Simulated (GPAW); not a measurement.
# Mg K ELNES/XANES of MgO (P6_3mc) from DFT, part 3 of 3

Aim: the dependence of the Mg K near-edge features of MgO (P6_3mc) on volume.

GPAW 26.7.0; X-ray absorption from dipole matrix elements to empty bands, plane-wave PAW LDA.

So far. Step 4 (Spectrum with FCH, Mg atom 1): The hole costs E(hole) − E(ground) = 1301.92 eV, and the lowest empty level of the hole cell on the spectrum's mesh lies at 5.34 eV, which puts the zero at 1307.26 eV. One term is added: -12.89 eV, since the hole is spin-paired here and a spin-polarised one costs that much less in the free atom (computed apart). The photon energy is then 1294.37 eV. The tabulated edge of the element is 1303 eV.

**7. Supercell without a hole, the energy reference**

Level of this step: plane-wave PAW DFT, LDA, self-consistent field (GPAW).

The cell changes for the next run, so it gets a reference energy of its own.

The cell differs from the one that the last finished run ended in (a 5.612 → 5.671 Å, b 5.612 → 5.671 Å, c 5.859 → 5.920 Å).

Input file scf.py:

```python
import numpy as np
from ase import Atoms
from ase.parallel import parprint, paropen
from gpaw import GPAW, PW, FermiDirac, Mixer, MixerDif, setup_paths
from gpaw.test import gen
setup_paths.insert(0, '.')
gen('Mg', name='nch1s', xcname='LDA', corehole=(1, 0, 0), write_xml=True)
from gpaw.mpi import world
world.barrier()

atoms = Atoms('Mg6O6',
    cell=[[4.91155907, 2.83568995, 0],
     [0, -5.6713799, 0],
     [1.63718636, 2.83568995, -4.93254609]],
    scaled_positions=[[0.50071991, 0.83261342, 0.49784026],
     [0.83405325, 0.49928009, 0.49784026],
     [0.16738658, 0.16594675, 0.49784026],
     [0.00071991, 0.66594675, 0.99784026],
     [0.33405325, 0.33261342, 0.99784026],
     [0.66738658, 0.99928009, 0.99784026],
     [0.63414675, 0.69918658, 0.09755974],
     [0.96748009, 0.36585325, 0.09755974],
     [0.30081342, 0.03251991, 0.09755974],
     [0.13414675, 0.53251991, 0.59755974],
     [0.46748009, 0.19918658, 0.59755974],
     [0.80081342, 0.86585325, 0.59755974]],
    pbc=True)
atoms.calc = calc = GPAW(legacy_gpaw=True, mode=PW(500, force_complex_dtype=True), xc='LDA', setups={0: 'nch1s'},
    kpts={'size': (4, 4, 4), 'gamma': True}, occupations=FermiDirac(0.02),
    charge=0, mixer=Mixer(0.1, 5, 50), maxiter=150,
    convergence={'density': 0.0001, 'eigenstates': 1e-6}, txt='scf.txt')
energy = atoms.get_potential_energy() + calc.get_reference_energy()
ef = calc.get_fermi_level()
out = dict(energy=energy, fermi=ef, forces=atoms.get_forces().tolist())
parprint(f'all-electron energy {energy:.4f} eV, Fermi level {ef:.4f} eV')
ev = np.array([[calc.get_eigenvalues(k, s) for k in range(len(calc.get_ibz_k_points()))] for s in range(calc.get_number_of_spins())])
out['homo'], out['lumo'], out['counts'] = ev[ev < ef].max(), ev[ev > ef].min(), sorted(set((ev < ef).sum((0, 2)).tolist()))
out['filled'] = (ev[:, 0] < ef).sum(1).tolist()
import json
with paropen('out.json', 'w') as f:
    json.dump(out, f)
```

Command:

```console
> OMP_NUM_THREADS=1 mpirun -n 4 gpaw python scf.py
```

Numbers of over 12 decimals in the logs are rounded to 6 here.

Output:

```text
Input parameters:
  convergence: {density: 0.0001,
                eigenstates: 1e-06}
  kpts: {gamma: True,
         size: (4, 4, 4)}
  maxiter: 150
  mixer: {backend: pulay,
          beta: 0.1,
          method: separate,
          nmaxold: 5,
          weight: 50}
  mode: {ecut: 500.0,
         force_complex_dtype: True,
         name: pw}
  occupations: {fixmagmom: False,
                name: fermi-dirac,
[...]
2s(2) :    -2.913890     0.147237
3s(2) :    -0.175717     1.006311
2p(6) :    -1.717103     0.101380
3p(0) :    -0.050476     0.993759
*d    :     0.000000
--------------------------------

Diagonalizing with gridspacing h=0.050

state   all-electron     PAW
-------------------------------
2s:      -2.913890    -2.914469
2p:      -1.717103    -1.717995
*d:                    0.032132
*f:                    0.068122
-------------------------------
all-electron energy -44808.0259 eV, Fermi level 3.0978 eV
[key lines of the parts left out:]
Converged after 11 iterations.
Dipole moment: (1.676750, 2.904256, 7.435353) |e|*Ang
Free energy:    -77.197426
Fermi level: 3.09781
```

Wall time 35 s (4 MPI ranks of Intel Xeon Platinum 8488C (Sapphire Rapids), shared host); peak memory 0.3 GiB.

Reference energy: -44808.026 eV with the cores included.

**8. Spectrum with FCH, Mg atom 1**

Shorter bonds are expected to push antibonding states and scattering resonances up, and longer ones down; the cell is scaled to test that.

Changed against the first core-hole run: volume scale from 1 to 0.97.

Input file xas.py:

```python
import numpy as np
from ase import Atoms
from ase.parallel import parprint, paropen
from gpaw import GPAW, PW, FermiDirac, Mixer, MixerDif, setup_paths
from gpaw.test import gen
setup_paths.insert(0, '.')
gen('Mg', name='fch1s', xcname='LDA', corehole=(1, 0, 1), write_xml=True)
from gpaw.mpi import world
world.barrier()

atoms = Atoms('Mg6O6',
    cell=[[4.91155907, 2.83568995, 0],
     [0, -5.6713799, 0],
     [1.63718636, 2.83568995, -4.93254609]],
    scaled_positions=[[0.50071991, 0.83261342, 0.49784026],
     [0.83405325, 0.49928009, 0.49784026],
     [0.16738658, 0.16594675, 0.49784026],
     [0.00071991, 0.66594675, 0.99784026],
     [0.33405325, 0.33261342, 0.99784026],
     [0.66738658, 0.99928009, 0.99784026],
     [0.63414675, 0.69918658, 0.09755974],
     [0.96748009, 0.36585325, 0.09755974],
     [0.30081342, 0.03251991, 0.09755974],
     [0.13414675, 0.53251991, 0.59755974],
     [0.46748009, 0.19918658, 0.59755974],
     [0.80081342, 0.86585325, 0.59755974]],
    pbc=True)
atoms.calc = calc = GPAW(legacy_gpaw=True, mode=PW(500, force_complex_dtype=True), xc='LDA', setups={0: 'fch1s'},
    kpts={'size': (4, 4, 4), 'gamma': True}, occupations=FermiDirac(0.02),
    charge=0, mixer=Mixer(0.1, 5, 50), maxiter=150,
    convergence={'density': 0.0001, 'eigenstates': 1e-6}, txt='scf.txt')
energy = atoms.get_potential_energy() + calc.get_reference_energy()
ef = calc.get_fermi_level()
out = dict(energy=energy, fermi=ef, forces=atoms.get_forces().tolist())
parprint(f'all-electron energy {energy:.4f} eV, Fermi level {ef:.4f} eV')
ev = np.array([[calc.get_eigenvalues(k, s) for k in range(len(calc.get_ibz_k_points()))] for s in range(calc.get_number_of_spins())])
out['homo'], out['lumo'], out['counts'] = ev[ev < ef].max(), ev[ev > ef].min(), sorted(set((ev < ef).sum((0, 2)).tolist()))
out['filled'] = (ev[:, 0] < ef).sum(1).tolist()

from ase.units import Ha
from gpaw.xas import dipole_matrix_elements
nb = int(calc.get_number_of_electrons() / 2) + 85
top, nb = nb, nb + 8 + nb // 12
nscf = calc.fixed_density(kpts={'size': (5, 5, 5), 'gamma': True}, nbands=nb,
    convergence={'bands': top, 'eigenstates': 5e-3}, maxiter=60, txt='nscf.txt')
cell = atoms.cell.array
ops = [cell.T @ U.T @ np.linalg.inv(cell.T) for U in nscf.wfs.kd.symmetry.op_scc]
filled = [48]  # bands filled in the ground state, by spin
E = np.arange(-6, 34, 0.1)
fwhm = np.interp(E, [4, 25], [0.9, 3.5])
Y, X, zero, highest = 0, 0, 1e9, 1e9
for spin in range(nscf.get_number_of_spins()):
    wfs = nscf.wfs
    mine = wfs.bd.get_slice()  # this rank's bands
    A = dipole_matrix_elements(wfs.setups[0])
    eps = np.zeros((wfs.kd.nibzkpts, nb))
    d = np.zeros((3, A.shape[1], wfs.kd.nibzkpts, nb), complex)
    for kpt in wfs.kpt_u:
        if kpt.s == spin and 0 in kpt.P_ani:
            eps[kpt.k, mine] = kpt.eps_n * Ha
            d[:, :, kpt.k, mine] = (kpt.weight * wfs.nspins / 2) ** 0.5 * np.inner(A, kpt.P_ani[0])
    world.sum(eps)
    world.sum(d)
    T = np.einsum('amkn,bmkn->abkn', d, d.conj()).real
    T = sum(np.einsum('ai,ijkn,bj->abkn', R, T, R) for R in ops) / len(ops)
    empty = np.ones_like(eps, bool) & (np.arange(nb) >= filled[spin])
    zero, highest = min(zero, eps[empty].min()), min(highest, eps[:, top - 1].min())
    lines = [(eps, T, empty)] if spin == 0 else lines + [(eps, T, empty)]
for eps, T, empty in lines:
    f = np.einsum('aakn->akn', T).reshape(3, -1)
    x = eps.ravel() - zero
    w = np.interp(x, E, fwhm) / 2.35482
    g = np.exp(-0.5 * ((E[:, None] - x) / w) ** 2) / (w * (2 * np.pi) ** 0.5)
    Y = Y + (f * empty.ravel()) @ g.T
    X = X + (f * ~empty.ravel()) @ g.T
out.update(E=E.round(2).tolist(), xas=Y.tolist(), xes=X.tolist(), zero=zero, valid=highest - zero, nk=len(eps), nb=nb)
for i in range(0, len(E), 10):
    parprint(f'{E[i]:7.2f}', *(f'{v:10.3e}' for v in Y[:, i]))
import json
with paropen('out.json', 'w') as f:
    json.dump(out, f)
```

Command:

```console
> OMP_NUM_THREADS=1 mpirun -n 4 gpaw python xas.py
```

Output:

```text
Input parameters:
  convergence: {density: 0.0001,
                eigenstates: 1e-06}
  kpts: {gamma: True,
         size: (4, 4, 4)}
  maxiter: 150
  mixer: {backend: pulay,
          beta: 0.1,
          method: separate,
          nmaxold: 5,
          weight: 50}
  mode: {ecut: 500.0,
         force_complex_dtype: True,
         name: pw}
  occupations: {fixmagmom: False,
                name: fermi-dirac,
[...]
*d    :     0.000000
--------------------------------

Diagonalizing with gridspacing h=0.050

state   all-electron     PAW
-------------------------------
2s:      -4.035788    -4.036322
2p:      -2.903993    -2.904657
*d:                   -0.118527
*f:                   -0.020612
-------------------------------
all-electron energy -43506.4957 eV, Fermi level 3.3441 eV
[...]
32.00  5.034e-06  5.034e-06  5.012e-06
  33.00  4.835e-06  4.834e-06  4.368e-06
[key lines of the parts left out:]
Converged after 14 iterations.
Dipole moment: (1.825603, 1.981741, 7.330676) |e|*Ang
Free energy:    -91.461112
Fermi level: 3.34412
```

Wall time 2 min (4 MPI ranks); peak memory 0.54 GiB; 8 min of CPU time.

```tsv
E (eV)	first run	this run
-2.0	0.00	0.00
-1.0	0.00	0.00
0.0	0.00	0.00
1.0	0.02	0.02
2.0	0.08	0.08
3.0	0.54	0.57
4.0	1.84	1.84
5.0	0.82	0.76
6.0	0.67	0.65
7.0	1.05	1.01
8.0	1.07	1.02
9.0	1.85	1.74
10.0	2.16	2.17
11.0	1.36	1.47
12.0	0.87	0.90
13.0	0.95	0.90
14.0	1.26	1.23
15.0	1.19	1.26
16.0	0.95	1.01
17.0	0.90	0.91
18.0	0.94	0.93
19.0	0.97	0.98
20.0	0.85	0.92
21.0	0.67	0.74
22.0	0.54	0.58
23.0	0.47	0.49
24.0	0.40	0.43
25.0	0.37	0.38
26.0	0.41	0.38
27.0	0.52	0.47
28.0	0.63	0.59
29.0	0.66	0.66
30.0	0.62	0.65
31.0	0.55	0.58
```

Against the first run the r.m.s. difference is 5 %. The highest intensity below 16 eV goes from 9.7 eV (2.22) to 9.8 eV (2.19).

The photon energy of the zero moves by +0.01 eV.

**9. Reference energy of the supercell**

The cell changes for the next run, so it gets a reference energy of its own.

The cell differs from the one that the last finished run ended in (a 5.671 → 5.786 Å, b 5.671 → 5.786 Å, c 5.920 → 6.040 Å).

scf.py: that of step 7 with these lines changed.

```diff
@@ -11,5 +11,5 @@
 atoms = Atoms('Mg6O6',
-    cell=[[4.91155907, 2.83568995, 0],
-     [0, -5.6713799, 0],
-     [1.63718636, 2.83568995, -4.93254609]],
+    cell=[[5.01080922, 2.89299205, 0],
+     [0, -5.78598411, 0],
+     [1.67026974, 2.89299205, -5.03222034]],
     scaled_positions=[[0.50071991, 0.83261342, 0.49784026],
```

Command:

```console
> OMP_NUM_THREADS=1 mpirun -n 4 gpaw python scf.py
```

Output:

```text
Input parameters:
  convergence: {density: 0.0001,
                eigenstates: 1e-06}
  kpts: {gamma: True,
         size: (4, 4, 4)}
  maxiter: 150
  mixer: {backend: pulay,
          beta: 0.1,
          method: separate,
          nmaxold: 5,
          weight: 50}
  mode: {ecut: 500.0,
         force_complex_dtype: True,
         name: pw}
  occupations: {fixmagmom: False,
                name: fermi-dirac,
[...]
2s(2) :    -2.913890     0.147237
3s(2) :    -0.175717     1.006311
2p(6) :    -1.717103     0.101380
3p(0) :    -0.050476     0.993759
*d    :     0.000000
--------------------------------

Diagonalizing with gridspacing h=0.050

state   all-electron     PAW
-------------------------------
2s:      -2.913890    -2.914469
2p:      -1.717103    -1.717995
*d:                    0.032132
*f:                    0.068122
-------------------------------
all-electron energy -44807.8027 eV, Fermi level 2.6882 eV
[key lines of the parts left out:]
Converged after 11 iterations.
Dipole moment: (1.943514, 3.366233, 7.225995) |e|*Ang
Free energy:    -76.974209
Fermi level: 2.68820
```

The job ended after 33 s (4 MPI ranks; peak memory 0.3 GiB; 2.2 min of CPU time).

Reference energy: -44807.803 eV with the cores included.

**10. Spectrum with FCH, Mg atom 1**

Shorter bonds are expected to push antibonding states and scattering resonances up, and longer ones down; the cell is scaled to test that.

Changed against the first core-hole run: volume scale from 1 to 1.03.

xas.py: that of step 8 with these lines changed.

```diff
@@ -11,5 +11,5 @@
 atoms = Atoms('Mg6O6',
-    cell=[[4.91155907, 2.83568995, 0],
-     [0, -5.6713799, 0],
-     [1.63718636, 2.83568995, -4.93254609]],
+    cell=[[5.01080922, 2.89299205, 0],
+     [0, -5.78598411, 0],
+     [1.67026974, 2.89299205, -5.03222034]],
     scaled_positions=[[0.50071991, 0.83261342, 0.49784026],
@@ -41,3 +41,3 @@
 from gpaw.xas import dipole_matrix_elements
-nb = int(calc.get_number_of_electrons() / 2) + 85
+nb = int(calc.get_number_of_electrons() / 2) + 90
 top, nb = nb, nb + 8 + nb // 12
```

Command:

```console
> OMP_NUM_THREADS=1 mpirun -n 4 gpaw python xas.py
```

Output:

```text
Input parameters:
  convergence: {density: 0.0001,
                eigenstates: 1e-06}
  kpts: {gamma: True,
         size: (4, 4, 4)}
  maxiter: 150
  mixer: {backend: pulay,
          beta: 0.1,
          method: separate,
          nmaxold: 5,
          weight: 50}
  mode: {ecut: 500.0,
         force_complex_dtype: True,
         name: pw}
  occupations: {fixmagmom: False,
                name: fermi-dirac,
[...]
*d    :     0.000000
--------------------------------

Diagonalizing with gridspacing h=0.050

state   all-electron     PAW
-------------------------------
2s:      -4.035788    -4.036322
2p:      -2.903993    -2.904657
*d:                   -0.118527
*f:                   -0.020612
-------------------------------
all-electron energy -43505.5211 eV, Fermi level 2.8937 eV
[...]
32.00  4.949e-06  4.949e-06  4.527e-06
  33.00  4.886e-06  4.886e-06  4.446e-06
[key lines of the parts left out:]
Converged after 13 iterations.
Dipole moment: (2.098553, 2.443916, 7.115323) |e|*Ang
Free energy:    -90.486505
Fermi level: 2.89373
```

Run time: 2 min. Hardware: 4 MPI ranks; peak memory 0.56 GiB.

```tsv
E (eV)	first run	this run
-2.0	0.00	0.00
-1.0	0.00	0.00
0.0	0.00	0.00
1.0	0.02	0.02
2.0	0.08	0.08
3.0	0.54	0.52
4.0	1.84	1.83
5.0	0.82	0.87
6.0	0.67	0.70
7.0	1.05	1.08
8.0	1.07	1.13
9.0	1.85	1.95
10.0	2.16	2.13
11.0	1.36	1.26
12.0	0.87	0.85
13.0	0.95	1.00
14.0	1.26	1.27
15.0	1.19	1.11
16.0	0.95	0.92
17.0	0.90	0.90
18.0	0.94	0.95
19.0	0.97	0.94
20.0	0.85	0.78
21.0	0.67	0.61
22.0	0.54	0.51
23.0	0.47	0.44
24.0	0.40	0.39
25.0	0.37	0.38
26.0	0.41	0.45
27.0	0.52	0.57
28.0	0.63	0.65
29.0	0.66	0.65
30.0	0.62	0.59
31.0	0.55	0.52
```

The scaled spectrum changes by 4 % r.m.s. The highest intensity below 16 eV goes from 9.7 eV (2.22) to 9.6 eV (2.25).

The photon energy of the zero moves by -0.00 eV.

**11. Supercell without a hole, the energy reference**

The cell changes for the next run, so it gets a reference energy of its own.

The cell differs from the one that the last finished run ended in (a 5.786 → 5.842 Å, b 5.786 → 5.842 Å, c 6.040 → 6.098 Å).

scf.py: that of step 9 with these lines changed.

```diff
@@ -11,5 +11,5 @@
 atoms = Atoms('Mg6O6',
-    cell=[[5.01080922, 2.89299205, 0],
-     [0, -5.78598411, 0],
-     [1.67026974, 2.89299205, -5.03222034]],
+    cell=[[5.05899304, 2.92081099, 0],
+     [0, -5.84162198, 0],
+     [1.68633101, 2.92081099, -5.08061004]],
     scaled_positions=[[0.50071991, 0.83261342, 0.49784026],
```

Command:

```console
> OMP_NUM_THREADS=1 mpirun -n 4 gpaw python scf.py
```

Output:

```text
Input parameters:
  convergence: {density: 0.0001,
                eigenstates: 1e-06}
  kpts: {gamma: True,
         size: (4, 4, 4)}
  maxiter: 150
  mixer: {backend: pulay,
          beta: 0.1,
          method: separate,
          nmaxold: 5,
          weight: 50}
  mode: {ecut: 500.0,
         force_complex_dtype: True,
         name: pw}
  occupations: {fixmagmom: False,
                name: fermi-dirac,
[...]
2s(2) :    -2.913890     0.147237
3s(2) :    -0.175717     1.006311
2p(6) :    -1.717103     0.101380
3p(0) :    -0.050476     0.993759
*d    :     0.000000
--------------------------------

Diagonalizing with gridspacing h=0.050

state   all-electron     PAW
-------------------------------
2s:      -2.913890    -2.914469
2p:      -1.717103    -1.717995
*d:                    0.032132
*f:                    0.068122
-------------------------------
all-electron energy -44807.5950 eV, Fermi level 2.4376 eV
[key lines of the parts left out:]
Converged after 11 iterations.
Dipole moment: (2.073674, 3.591719, 7.121644) |e|*Ang
Free energy:    -76.766490
Fermi level: 2.43760
```

The job ended after 32 s (4 MPI ranks; peak memory 0.31 GiB).

Reference energy: -44807.595 eV with the cores included.

**12. Spectrum with FCH, Mg atom 1**

Shorter bonds are expected to push antibonding states and scattering resonances up, and longer ones down; the cell is scaled to test that.

Changed against the first core-hole run: volume scale from 1 to 1.06.

xas.py: that of step 10 with these lines changed.

```diff
@@ -11,5 +11,5 @@
 atoms = Atoms('Mg6O6',
-    cell=[[5.01080922, 2.89299205, 0],
-     [0, -5.78598411, 0],
-     [1.67026974, 2.89299205, -5.03222034]],
+    cell=[[5.05899304, 2.92081099, 0],
+     [0, -5.84162198, 0],
+     [1.68633101, 2.92081099, -5.08061004]],
     scaled_positions=[[0.50071991, 0.83261342, 0.49784026],
@@ -41,3 +41,3 @@
 from gpaw.xas import dipole_matrix_elements
-nb = int(calc.get_number_of_electrons() / 2) + 90
+nb = int(calc.get_number_of_electrons() / 2) + 92
 top, nb = nb, nb + 8 + nb // 12
```

Command:

```console
> OMP_NUM_THREADS=1 mpirun -n 4 gpaw python xas.py
```

Output:

```text
Input parameters:
  convergence: {density: 0.0001,
                eigenstates: 1e-06}
  kpts: {gamma: True,
         size: (4, 4, 4)}
  maxiter: 150
  mixer: {backend: pulay,
          beta: 0.1,
          method: separate,
          nmaxold: 5,
          weight: 50}
  mode: {ecut: 500.0,
         force_complex_dtype: True,
         name: pw}
  occupations: {fixmagmom: False,
                name: fermi-dirac,
[...]
*d    :     0.000000
--------------------------------

Diagonalizing with gridspacing h=0.050

state   all-electron     PAW
-------------------------------
2s:      -4.035788    -4.036322
2p:      -2.903993    -2.904657
*d:                   -0.118527
*f:                   -0.020612
-------------------------------
all-electron energy -43504.9641 eV, Fermi level 2.6579 eV
[...]
32.00  4.969e-06  4.969e-06  4.531e-06
  33.00  4.967e-06  4.968e-06  4.661e-06
[key lines of the parts left out:]
Converged after 13 iterations.
Dipole moment: (2.231620, 2.670725, 7.008354) |e|*Ang
Free energy:    -89.929544
Fermi level: 2.65789
```

Elapsed: 2 min, on 4 MPI ranks; peak memory 0.58 GiB; 8.1 min of CPU time.

```tsv
E (eV)	first run	this run
-2.0	0.00	0.00
-1.0	0.00	0.00
0.0	0.00	0.00
1.0	0.02	0.02
2.0	0.08	0.08
3.0	0.54	0.50
4.0	1.84	1.83
5.0	0.82	0.93
6.0	0.67	0.74
7.0	1.05	1.12
8.0	1.07	1.20
9.0	1.85	2.05
10.0	2.16	2.08
11.0	1.36	1.18
12.0	0.87	0.84
13.0	0.95	1.05
14.0	1.26	1.25
15.0	1.19	1.04
16.0	0.95	0.90
17.0	0.90	0.91
18.0	0.94	0.95
19.0	0.97	0.89
20.0	0.85	0.72
21.0	0.67	0.56
22.0	0.54	0.48
23.0	0.47	0.42
24.0	0.40	0.38
25.0	0.37	0.40
26.0	0.41	0.50
27.0	0.52	0.61
28.0	0.63	0.66
29.0	0.66	0.63
30.0	0.62	0.56
31.0	0.55	0.51
```

Against the first run the r.m.s. difference is 9 %. The highest intensity below 16 eV goes from 9.7 eV (2.22) to 9.5 eV (2.28).

The photon energy of the zero moves by +0.00 eV.

**13. The volumes side by side**

```tsv
volume	nearest distance (Å)	shift of the zero (eV)	maximum 1 (eV above own zero)	maximum 2 (eV above own zero)	maximum 3 (eV above own zero)	maximum 4 (eV above own zero)
0.94	1.933	+0.02	4.0	9.9	14.8	19.5
0.97	1.953	+0.01	4.0	9.8	14.5	19.1
1	1.973	+0.00	4.0	9.7	14.3	18.8
1.03	1.993	-0.00	4.1	9.6	14.1	18.5
1.06	2.012	+0.00	4.1	9.5	13.9	18.1
```

The curves, each shifted by its zero's change so that they share one photon-energy axis, counted from the zero at V × 1:

```tsv
E (eV)	V × 0.94	V × 0.97	V × 1	V × 1.03	V × 1.06
-2.0	0.00	0.00	0.00	0.00	0.00
-1.0	0.00	0.00	0.00	0.00	0.00
0.0	0.00	0.00	0.00	0.00	0.00
1.0	0.02	0.02	0.02	0.02	0.02
2.0	0.08	0.08	0.08	0.08	0.08
3.0	0.60	0.57	0.54	0.52	0.50
4.0	1.84	1.84	1.84	1.83	1.83
5.0	0.72	0.77	0.82	0.87	0.93
6.0	0.64	0.65	0.67	0.70	0.74
7.0	0.97	1.01	1.05	1.08	1.12
8.0	0.96	1.01	1.07	1.13	1.20
9.0	1.62	1.74	1.85	1.95	2.05
10.0	2.16	2.17	2.16	2.13	2.08
11.0	1.58	1.47	1.36	1.26	1.18
12.0	0.96	0.91	0.87	0.85	0.84
13.0	0.86	0.90	0.95	1.00	1.05
14.0	1.18	1.23	1.26	1.27	1.25
15.0	1.32	1.26	1.19	1.11	1.04
16.0	1.08	1.01	0.95	0.92	0.90
17.0	0.93	0.91	0.90	0.90	0.91
18.0	0.92	0.93	0.94	0.95	0.95
19.0	0.98	0.98	0.97	0.94	0.89
20.0	0.98	0.92	0.85	0.78	0.72
21.0	0.82	0.74	0.67	0.61	0.56
22.0	0.64	0.58	0.54	0.51	0.48
23.0	0.53	0.49	0.47	0.44	0.42
24.0	0.46	0.43	0.40	0.39	0.38
25.0	0.39	0.38	0.37	0.38	0.40
26.0	0.37	0.38	0.41	0.45	0.50
27.0	0.42	0.47	0.52	0.57	0.61
28.0	0.53	0.59	0.63	0.65	0.66
29.0	0.64	0.66	0.66	0.65	0.63
30.0	0.67	0.65	0.62	0.59	0.56
```

**14. Results**

```yaml
absorber_and_edge: Mg K, atom 1 of the ground-state input (counted from 1)
surroundings: 3 O at 1.97 Å and 1 O at 1.99 Å (tetrahedral, site symmetry 3m)
highest_intensity_below_16_ev: 9.7 eV above the zero, height 2.22
photon_energy_of_the_zero_with_the_added_terms: 1294.4 eV (raw 1307.3 eV; LDA puts this hole about 6 eV below PBE, itself good to a few eV)
```

**Reading.** From V × 0.94 to V × 1.06 the nearest distance grows by 0.079 Å and the zero moves by -0.02 eV. Above their own zero, the maxima move from 4.0 to 4.1 eV, from 9.9 to 9.5 eV, from 14.8 to 13.9 eV and from 19.5 to 18.1 eV. The one highest in energy moves most, in the direction that the rule ΔE·R² ≈ constant for scattering resonances gives. The Mg K edge of atom 1, with 3 O at 1.97 Å and 1 O at 1.99 Å (tetrahedral, site symmetry 3m), has its highest intensity of the first 16 eV at 9.7 eV above the zero, near 1304 eV in photon energy (LDA puts this hole about 6 eV below PBE, itself good to a few eV), 2.2 times the mean level of the first 20 eV (Gaussian full width 0.9 eV up to 4 eV, rising linearly to 3.5 eV at 25 eV). At the Mg K edge of atom 1 polarisation matters most near 10.0 eV, where the curves differ by 2.3 on this scale. The holes are only 5.7 Å apart, so the shape is probably not converged with cell size; no larger cell was run here. The mesh is coarse (0.27 Å⁻¹ between points), so small maxima may be mesh ripples. The structure is a computed Materials Project entry and may be a hypothetical form.

[Banner, clock and machine lines of the logs are left out without a mark of their own.]

[Logs are printed without paths, hosts, clocks, repeated set-up lines and the standing remarks that a program may print on its own settings, such as how far it seeks lower states.]

[Hosts, paths, dates, database ids (printed as entryN), source tags and the programs' standing remarks are cut or masked in the printed files.]

[Lists of maxima count a maximum above −3 eV only where it reaches 4 % of the highest in the window and stands out from its surroundings by 2 % of it (1.5 % where it reaches 55 %); shoulders and weaker maxima are passed over, and of the rest the first, up to two pre-edge ones and the few strongest are named.]
